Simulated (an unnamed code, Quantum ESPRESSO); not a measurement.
# K2S (Fm-3m): Raman and infrared activity, part 2 of 3

Which lines does K2S (Fm-3m) show in Raman and infrared spectra?

Quantum ESPRESSO 8.0 development, patched; DFT LDA, scalar-relativistic, plane waves, PseudoDojo norm-conserving pseudopotentials.

So far. Step 2 (A first look): A gap of 2.1 eV opens on this mesh, so the crystal is taken as an insulator; the start stands at -1.7 GPa. Step 4 (Ground state): The cell stands at -0.055 GPa, close enough for phonons. The relaxed cell has a = 7.186 Å (conventional setting).

## 5. Zone-centre response

At q = 0 one unit cell holds all displacements; symmetry groups them into irreducible representations that are solved one by one. The response to a field gives ε∞ and the Born charges, which polar modes need. Third-order response adds the Raman tensors.

ph.in

```
phonons
 &inputph
    prefix='x',
    outdir='./tmp',
    fildyn='g.dyn',
    tr2_ph=1.0d-18,
    epsil=.true.,
    lraman=.true.,
    elop=.true.,
 /
0.000000000000 0.000000000000 0.000000000000
```

The run is started by

```
> OMP_NUM_THREADS=1 mpirun -n 4 ph.x -nk 4 -in ph.in > ph.out
```

What it wrote:

```text
[banners, grids, parts of the stress and lines that vanish by symmetry left out]
[banner, memory and clock lines left out]
Program PHONON v.8.0dev

[...]
(   1q-points):
[...]
Exchange-correlation= PW
                           (   1   4   0   0   0   0   0)
[...]
kinetic-energy cut-off    =      64.0000  Ry
     charge density cut-off    =     256.0000  Ry
     convergence threshold     =      1.0E-18
[...]
Exchange-correlation= PW
                           (   1   4   0   0   0   0   0)
[...]
q = (   0.0000000   0.0000000   0.0000000 )
     49 Sym.Ops. (with q -> -q+G )
     G cutoff = 1195.8048  (  43407 G-vectors)     FFT grid: ( 50, 50, 50)
     number of k points=    16
[...]
Mode symmetry, O_h (m-3m)  point group:
[...]
Dielectric constant
[...]
End of electric fields calculation
          Dielectric constant in cartesian axis
          (       3.241691790       0.000000000       0.000000000 )
          (       0.000000000       3.241691790      -0.000000000 )
          (       0.000000000      -0.000000000       3.241691790 )
          Effective charges (d Force / dE) in cartesian axis without acoustic sum rule applied (asr)
           atom    1  K     Mean Z*:        0.94867
      Ex  (        0.94867       -0.00000       -0.00000 )
      Ey  (       -0.00000        0.94867       -0.00000 )
      Ez  (       -0.00000       -0.00000        0.94867 )
           atom    2  K     Mean Z*:        0.94867
      Ex  (        0.94867        0.00000        0.00000 )
      Ey  (        0.00000        0.94867        0.00000 )
      Ez  (        0.00000        0.00000        0.94867 )
           atom    3  S     Mean Z*:       -1.89840
      Ex  (       -1.89840       -0.00000        0.00000 )
      Ey  (       -0.00000       -1.89840       -0.00000 )
      Ez  (        0.00000       -0.00000       -1.89840 )
          Effective charges Sum: Mean:       -0.00106
[...]
Effective charges (d Force / dE) in cartesian axis with asr applied:
           atom    1  K     Mean Z*:        0.94902
[...]
atom    2  K     Mean Z*:        0.94902
[...]
atom    3  S     Mean Z*:       -1.89805
[...]
Dielectric constant from finite-differences
          (       3.241824131      -0.000000000      -0.000000000 )
          (      -0.000000000       3.241824131      -0.000000000 )
          (      -0.000000000      -0.000000000       3.241824131 )
[...]
(       0.000000000      -0.000000000       0.000000000 )
          (      -0.000000000       0.000000000       0.000000000 )
          (       0.000000000       0.000000000      -0.000000000 )
          (       0.000000000       0.000000000       0.000000000 )
          (      -0.000000000      -0.000000000       0.000000000 )
          (       0.000000000       0.000000000       0.000000000 )
          (       0.000000000       0.000000000       0.000000000 )
          (       0.000000000       0.000000000      -0.000000000 )
[...]
(       0.000000000      -0.000000000       0.000000000 )
          (       0.000000000       0.000000000      -0.000000000 )
          (       0.000000000      -0.000000000       0.000000000 )
          (       0.000000000      -0.000000000       0.000000000 )
          (       0.000000000       0.000000000      -0.000000000 )
[...]
Representation #   1 modes #   1   2   3
[...]
End of self-consistent calculation
     Convergence has been achieved
     Representation #   2 modes #   4   5   6
[...]
End of self-consistent calculation
     Convergence has been achieved
     Representation #   3 modes #   7   8   9
[...]
End of self-consistent calculation
     Convergence has been achieved
[...]
Dielectric constant in cartesian axis
          (       3.241691790       0.000000000       0.000000000 )
          (       0.000000000       3.241691790      -0.000000000 )
          (       0.000000000      -0.000000000       3.241691790 )
          Effective charges (d Force / dE) in cartesian axis without acoustic sum rule applied (asr)
           atom    1  K     Mean Z*:        0.94867
      Ex  (        0.94867       -0.00000       -0.00000 )
      Ey  (       -0.00000        0.94867       -0.00000 )
      Ez  (       -0.00000       -0.00000        0.94867 )
           atom    2  K     Mean Z*:        0.94867
      Ex  (        0.94867        0.00000        0.00000 )
      Ey  (        0.00000        0.94867        0.00000 )
      Ez  (        0.00000        0.00000        0.94867 )
           atom    3  S     Mean Z*:       -1.89840
      Ex  (       -1.89840       -0.00000        0.00000 )
      Ey  (       -0.00000       -1.89840       -0.00000 )
      Ez  (        0.00000       -0.00000       -1.89840 )
          Effective charges Sum: Mean:       -0.00106
[...]
Effective charges (d Force / dE) in cartesian axis with asr applied:
           atom    1  K     Mean Z*:        0.94902
[...]
atom    2  K     Mean Z*:        0.94902
[...]
atom    3  S     Mean Z*:       -1.89805
[...]
q = (    0.000000000   0.000000000   0.000000000 )
[...]
freq (    1) =       0.022774 [THz] =       0.759670 [cm-1]
     freq (    2) =       0.022774 [THz] =       0.759670 [cm-1]
     freq (    3) =       0.022774 [THz] =       0.759670 [cm-1]
     freq (    4) =       4.015237 [THz] =     133.933895 [cm-1]
     freq (    5) =       4.015237 [THz] =     133.933895 [cm-1]
     freq (    6) =       4.015237 [THz] =     133.933895 [cm-1]
     freq (    7) =       5.457166 [THz] =     182.031469 [cm-1]
     freq (    8) =       5.457166 [THz] =     182.031469 [cm-1]
     freq (    9) =       5.457166 [THz] =     182.031469 [cm-1]
[...]
Mode symmetry, O_h (m-3m)  point group:
     freq (   1-   3) =          0.8  [cm-1]   --> T_1u G_15  G_4- I
     freq (   4-   6) =        133.9  [cm-1]   --> T_2g G_25' G_5+ R
     freq (   7-   9) =        182.0  [cm-1]   --> T_1u G_15  G_4- I
```

Numbers from this step:

| Property | Result |
| --- | --- |
| miss of the charge sum rule | 0.001060 e |
| largest acoustic frequency at the zone centre before the sum rule | 0.76 cm⁻¹ |
| highest optical zone-centre mode (no LO-TO term) | 182.0 cm⁻¹ |
| lowest optical zone-centre mode | 133.9 cm⁻¹ |
| mean high-frequency dielectric constant | 3.242 |
| largest Born charge in size (third of the trace) | 1.898 e |

Born charge (rows field, columns displacement), before the sum rule (e), principal values of the symmetric part by kind of site:

| atom | atoms with these values | low | middle | high | mean |
| --- | --- | --- | --- | --- | --- |
| K1 | 2 | 0.95 | 0.95 | 0.95 | 0.95 |
| S3 | 1 | -1.90 | -1.90 | -1.90 | -1.90 |

In full for S3:

```
-1.90  0.00  0.00
 0.00 -1.90  0.00
 0.00  0.00 -1.90
```

High-frequency dielectric tensor:

```
3.24 0.00 0.00
0.00 3.24 0.00
0.00 0.00 3.24
```

The acoustic modes at Γ come out as far as 0.8 cm⁻¹ from zero, where they should vanish, a small numerical error; the Born charges miss their sum rule by 0.0011 e, which is good.

## 6. Modes with the sum rule

A rigid shift of the crystal must cost nothing, but grids and finite bases break this; the acoustic sum rule is imposed before the matrix is diagonalised again. With Born charges the intensities follow, and the static dielectric tensor.

dynmat.in

```
 &input
    fildyn='g.dyn',
    asr='simple',
    fileig='dynmat.eig',
    lperm=.true.,
 /
```

The run is started by

```
> dynmat.x -in dynmat.in > dynmat.out
```

What it wrote:

```text
[banner, memory and clock lines left out]
Program DYNMAT v.8.0dev

     Reading Dynamical Matrix from file g.dyn
     ...Force constants read
     ...epsilon and Z* read
     ...Raman cross sections read
     A direction for q was not specified:TO-LO splitting will be absent

     Polarizability (A^3 units)
     multiply by 0.572334 for Clausius-Mossotti correction (not under assume_isolated = 'mt')
        16.549297    0.000000    0.000000
         0.000000   16.549297   -0.000000
         0.000000   -0.000000   16.549297

     IR activities are in (D/A)^2/amu units
     Raman activities are in A^4/amu units
     multiply Raman by 0.107300 for Clausius-Mossotti correction (not under assume_isolated = 'mt')

# mode   [cm-1]    [THz]      IR          Raman   depol.fact
    1      0.00    0.0000    0.0000         0.0000    0.4804
    2      0.00    0.0000    0.0000         0.0000    0.6441
    3      0.00    0.0000    0.0000         0.0000    0.7420
    4    133.93    4.0152    0.0000         0.0157    0.7500
    5    133.93    4.0152    0.0000         0.0157    0.7500
    6    133.93    4.0152    0.0000         0.0157    0.7500
    7    182.03    5.4571    3.6554         0.0000    0.7210
    8    182.03    5.4571    3.6554         0.0000    0.4804
    9    182.03    5.4571    3.6554         0.0000    0.6767

Electronic dielectric permittivity tensor (relative, adimensional)
         3.241692    0.000000    0.000000
         0.000000    3.241692   -0.000000
         0.000000   -0.000000    3.241692

 ... with zone-center polar mode contributions
         5.777918   -0.000000    0.000000
        -0.000000    5.777918    0.000000
         0.000000    0.000000    5.777918

 )
 **************************************************************************
```

Numbers from this step:

```yaml
mean_static_dielectric_constant: 5.778
```

Unit eigenvectors of the mass-weighted matrix after the sum rule; no LO-TO term. Modes at Γ, with each element's share of the kinetic energy:

| mode | frequency (cm⁻¹) | symmetry | K % | S % |
| --- | --- | --- | --- | --- |
| 1 | 0.0 | acoustic | 71 | 29 |
| 2 | 0.0 | acoustic | 71 | 29 |
| 3 | 0.0 | acoustic | 71 | 29 |
| 4 | 133.9 | T2g | 100 | 0 |
| 5 | 133.9 | T2g | 100 | 0 |
| 6 | 133.9 | T2g | 100 | 0 |
| 7 | 182.0 | T1u | 29 | 71 |
| 8 | 182.0 | T1u | 29 | 71 |
| 9 | 182.0 | T1u | 29 | 71 |

Displacements in mode 5 (133.9 cm⁻¹), the largest set to 1:
```
K1   0.00  0.00  1.00
K2   0.00  0.00 -1.00
S3   0.00  0.00  0.00
```

Displacements in mode 8 (182.0 cm⁻¹), the largest set to 1:
```
K1   0.00  0.00 -0.41
K2   0.00  0.00 -0.41
S3   0.00  0.00  1.00
```

Degenerate modes summed, no LO-TO term. Lines of the infrared spectrum (strongest = 100):

| position (cm⁻¹) | lines merged | label | IR intensity, relative |
| --- | --- | --- | --- |
| 134 | 3 | T2g | 0.0 |
| 182 | 3 | T1u | 100 |

Degenerate modes summed. Lines of the Raman spectrum (strongest = 100):

| position (cm⁻¹) | lines merged | label | Raman activity, relative |
| --- | --- | --- | --- |
| 134 | 3 | T2g | 100 |
| 182 | 3 | T1u | 0.0 |

Static dielectric tensor (ions relaxed, fixed cell):

```
5.78 0.00 0.00
0.00 5.78 0.00
0.00 0.00 5.78
```

The rule moves no optical mode by more than 0.1 cm⁻¹.

## 7. Sum rules set otherwise: a sum rule for molecules or wires on a crystal

This rule also removes rotations, which suits molecules and not a crystal; it is tried to see the harm.

dynmat.in

```
 &input
    fildyn='g.dyn',
    asr='zero-dim',
    fileig='dynmat.eig',
    lperm=.true.,
 /
```

The run is started by

```
> dynmat.x -in dynmat.in > dynmat.out
```

What it wrote:

```text
[banner, memory and clock lines left out]
Program DYNMAT v.8.0dev

     Reading Dynamical Matrix from file g.dyn
     ...Force constants read
     ...epsilon and Z* read
     ...Raman cross sections read
     Warning: this looks like a crystal, not a molecule in a box: use asr = 'crystal'
     The molecule is taken as linear (straight within 1e-3 of its length): two rotations are removed
     Acoustic Sum Rule: || Z*(ASR) - Z*(orig)|| =    1.058223E-03
     Acoustic Sum Rule: ||dyn(ASR) - dyn(orig)||=    1.062682E-01
     Message from routine dynmat:
     WARNING: the charges keep any dipole. Ignore the strengths of the modes set to zero; with q typed a rigid rotation may get a frequency
     A direction for q was not specified:TO-LO splitting will be absent

     Polarizability (A^3 units)
     multiply by 0.572334 for Clausius-Mossotti correction (not under assume_isolated = 'mt')
        16.549297    0.000000    0.000000
         0.000000   16.549297   -0.000000
         0.000000   -0.000000   16.549297

     IR activities are in (D/A)^2/amu units
     Raman activities are in A^4/amu units
     multiply Raman by 0.107300 for Clausius-Mossotti correction (not under assume_isolated = 'mt')

# mode   [cm-1]    [THz]      IR          Raman   depol.fact
    1     -0.00   -0.0000    1.4551         0.0054    0.7500
    2     -0.00   -0.0000    0.2212         0.0008    0.7500
    3      0.00    0.0000    0.0612         0.0002    0.7500
    4      0.00    0.0000    0.5156         0.0019    0.7500
    5      0.00    0.0000    1.6779         0.0062    0.7500
    6    133.93    4.0152    0.0000         0.0157    0.7500
    7    155.11    4.6500    1.6899         0.0085    0.7500
    8    155.11    4.6500    1.6899         0.0085    0.7500
    9    182.03    5.4572    3.6554         0.0000    0.7500

Electronic dielectric permittivity tensor (relative, adimensional)
         3.241692    0.000000    0.000000
         0.000000    3.241692   -0.000000
         0.000000   -0.000000    3.241692

 ... with zone-center polar mode contributions
         5.163658   -0.307113   -0.307113
        -0.307113    5.163658    0.307113
        -0.307113    0.307113    5.163658
```

The run ended normally, but on settings that are not sound.

The fault: a sum rule for molecules or wires on a crystal; 2 optical modes are projected out to zero frequency, as if they were rotations, and the static dielectric tensor is spoilt.

For a crystal the rule has to be 'simple' or 'crystal'.

Zone-centre frequencies as printed; negative means imaginary. Modes:

| mode | frequency (cm⁻¹) |
| --- | --- |
| 1 | 0 |
| 2 | 0 |
| 3 | 0 |
| 4 | 0 |
| 5 | 0 |
| 6 | 133.9 |
| 7 | 155.1 |
| 8 | 155.1 |
| 9 | 182 |

## 8. Sum rules set otherwise (asr no)

Without the rule the raw error of the acoustic modes shows.

dynmat.in

```
 &input
    fildyn='g.dyn',
    asr='no',
    fileig='dynmat.eig',
    lperm=.true.,
 /
```

The run is started by

```
> dynmat.x -in dynmat.in > dynmat.out
```

What it wrote:

```text
[banner, memory and clock lines left out]
Program DYNMAT v.8.0dev

     Reading Dynamical Matrix from file g.dyn
     ...Force constants read
     ...epsilon and Z* read
     ...Raman cross sections read
     A direction for q was not specified:TO-LO splitting will be absent

     Polarizability (A^3 units)
     multiply by 0.572334 for Clausius-Mossotti correction (not under assume_isolated = 'mt')
        16.549297    0.000000    0.000000
         0.000000   16.549297   -0.000000
         0.000000   -0.000000   16.549297

     IR activities are in (D/A)^2/amu units
     Raman activities are in A^4/amu units
     multiply Raman by 0.107300 for Clausius-Mossotti correction (not under assume_isolated = 'mt')

# mode   [cm-1]    [THz]      IR          Raman   depol.fact
    1      0.76    0.0228    0.0000         0.0000    0.7333
    2      0.76    0.0228    0.0000         0.0000    0.4923
    3      0.76    0.0228    0.0000         0.0000    0.6698
    4    133.93    4.0152    0.0000         0.0157    0.7500
    5    133.93    4.0152    0.0000         0.0157    0.7500
    6    133.93    4.0152    0.0000         0.0157    0.7500
    7    182.03    5.4572    3.6556         0.0000    0.6567
    8    182.03    5.4572    3.6556         0.0000    0.7394
    9    182.03    5.4572    3.6556         0.0000    0.4893

Electronic dielectric permittivity tensor (relative, adimensional)
         3.241692    0.000000    0.000000
         0.000000    3.241692   -0.000000
         0.000000   -0.000000    3.241692

 ... with zone-center polar mode contributions
         5.778007   -0.000000    0.000000
        -0.000000    5.778007   -0.000000
         0.000000   -0.000000    5.778007

 )
 **************************************************************************
```

Zone-centre frequencies as printed; negative means imaginary. Modes:

| mode | frequency (cm⁻¹) |
| --- | --- |
| 1 | 0.76 |
| 2 | 0.76 |
| 3 | 0.76 |
| 4 | 133.9 |
| 5 | 133.9 |
| 6 | 133.9 |
| 7 | 182 |
| 8 | 182 |
| 9 | 182 |

Against the first rule no mode moves by more than 0.8 cm⁻¹.

## 9. The LO-TO splitting (1 0 0)

A longitudinal polar mode sets up a macroscopic field that stiffens it; the term hangs on the direction from which q goes to zero.

dynmat.in

```
 &input
    fildyn='g.dyn',
    asr='simple',
    fileig='dynmat.eig',
    q(1)=1.0,
    q(2)=0.0,
    q(3)=0.0,
 /
```

The run is started by

```
> dynmat.x -in dynmat.in > dynmat.out
```

What it wrote:

```text
[banner, memory and clock lines left out]
Program DYNMAT v.8.0dev

     Reading Dynamical Matrix from file g.dyn
     ...Force constants read
     ...epsilon and Z* read
     ...Raman cross sections read

     Polarizability (A^3 units)
     multiply by 0.572334 for Clausius-Mossotti correction (not under assume_isolated = 'mt')
        16.549297    0.000000    0.000000
         0.000000   16.549297   -0.000000
         0.000000   -0.000000   16.549297

     IR activities are in (D/A)^2/amu units
     Raman activities are in A^4/amu units
     multiply Raman by 0.107300 for Clausius-Mossotti correction (not under assume_isolated = 'mt')

# mode   [cm-1]    [THz]      IR          Raman   depol.fact
    1     -0.00   -0.0000    0.0000         0.0000    0.6601
    2     -0.00   -0.0000    0.0000         0.0000    0.6763
    3      0.00    0.0000    0.0000         0.0000    0.4804
    4    133.93    4.0152    0.0000         0.0157    0.7500
    5    133.93    4.0152    0.0000         0.0157    0.7500
    6    133.93    4.0152    0.0000         0.0157    0.7500
    7    182.03    5.4571    3.6554         0.0000    0.7482
    8    182.03    5.4571    3.6554         0.0000    0.4804
    9    243.02    7.2856    3.6554         0.0000    0.5444

[end of the log left out, with the tail of the file of modes that dynmat.x writes under the same name]
```

Read from the output:

```
highest mode moved by the LO-TO term : 243.0 cm⁻¹
```

Zone-centre frequencies as printed; negative means imaginary. Modes:

| mode | frequency (cm⁻¹) |
| --- | --- |
| 1 | 0 |
| 2 | 0 |
| 3 | 0 |
| 4 | 133.9 |
| 5 | 133.9 |
| 6 | 133.9 |
| 7 | 182 |
| 8 | 182 |
| 9 | 243 |

The field moves one mode, from 182 to 243 cm⁻¹; the others stay.

[end of part 2 of 3]

[Host names and launcher messages were left out of these logs when they were recorded.]

[Logs are printed without paths, hosts, clocks, repeated set-up lines and the standing remarks that a program may print on its own settings, such as how far it seeks lower states.]

[Hosts, paths, dates, database ids (printed as entryN), source tags and the programs' standing remarks are cut or masked in the printed files.]
